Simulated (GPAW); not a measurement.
**BaF2 (Fm-3m): refractive index against wavelength**

The refractive index of BaF2 (Fm-3m) below the direct gap (6.87 eV on the mesh) is read from one computed spectrum, n = √(Re ε).

Cell: a, b, c = 4.384, 4.384, 4.384 Å (primitive vectors), 3 atoms.

Method: GPAW 26.7.0, PBE, RPA, k-mesh 9×9×9, local fields up to 70 eV, Lorentzian half width 0.12 eV.

Launch of the response step: `OMP_NUM_THREADS=1 python df.py`. The run took 90 s, its band step included, on 1 thread of Arm Neoverse V2 (shared host).

```
wavelength (nm)  photon energy E (eV)       n
            633                 1.959  1.5112
            532                 2.331  1.5160
            450                 2.755       ?
            405                 3.061  1.5285
            365                 3.397  1.5358
            308                 4.025  1.5528
            266                 4.661  1.5753
```

In the single-oscillator model n² − 1 = E₀E_d/(E₀² − E²), so 1/(n² − 1) = E₀/E_d − E²/(E₀E_d) is linear in E².

Working, on the rows shown:

| x = E² (eV²) | y = 1/(n² − 1) |
| --- | --- |
| 3.83641 | 0.778983 |
| 5.43137 | 0.770264 |
| 9.37179 | 0.748328 |
| 11.5384 | 0.736008 |
| 16.2043 | 0.708623 |
| 21.7255 | 0.67496 |

Means: x̄ = 11.351, ȳ = 0.73619. Σ(x − x̄)(y − ȳ) = -1.316, Σ(x − x̄)² = 226.6. Slope = -1.316 / 226.6 = -0.005808; intercept = ȳ − slope · x̄ = 0.80212. Turned back into n, the line misses the rows shown by at most 0.00068.

**Question.** Fill in the last column of the withheld row.

**Answer.** At x = 7.5912 the line gives y = 0.75803, that is 1.5229. The run gave 1.5228, so the interpolation is off by 9.3e-05, 0.1 % of the range in the table.

Refitted with all rows, the slope is -0.00581 and the intercept 0.80217. These give E₀ = √(intercept/−slope) = 11.75 eV and E_d = E₀/intercept = 14.6 eV; E₀ is 1.7 times the direct gap. The electronic limit at long wavelengths, without lattice vibrations, is n = √(1 + 1/intercept) = 1.499. Excitons are left out; PBE gaps are as a rule too small. The values come from a sum over the points of one k-mesh and carry its error, which grows as the direct gap shrinks. This version of GPAW has incomplete matrix elements in the optical limit, which can lower ε − 1 by up to a tenth where first-row anions or d states rule. Spin-orbit coupling is left out.

[Logs are printed without paths, hosts, clocks, repeated set-up lines and the standing remarks that a program may print on its own settings, such as how far it seeks lower states.]
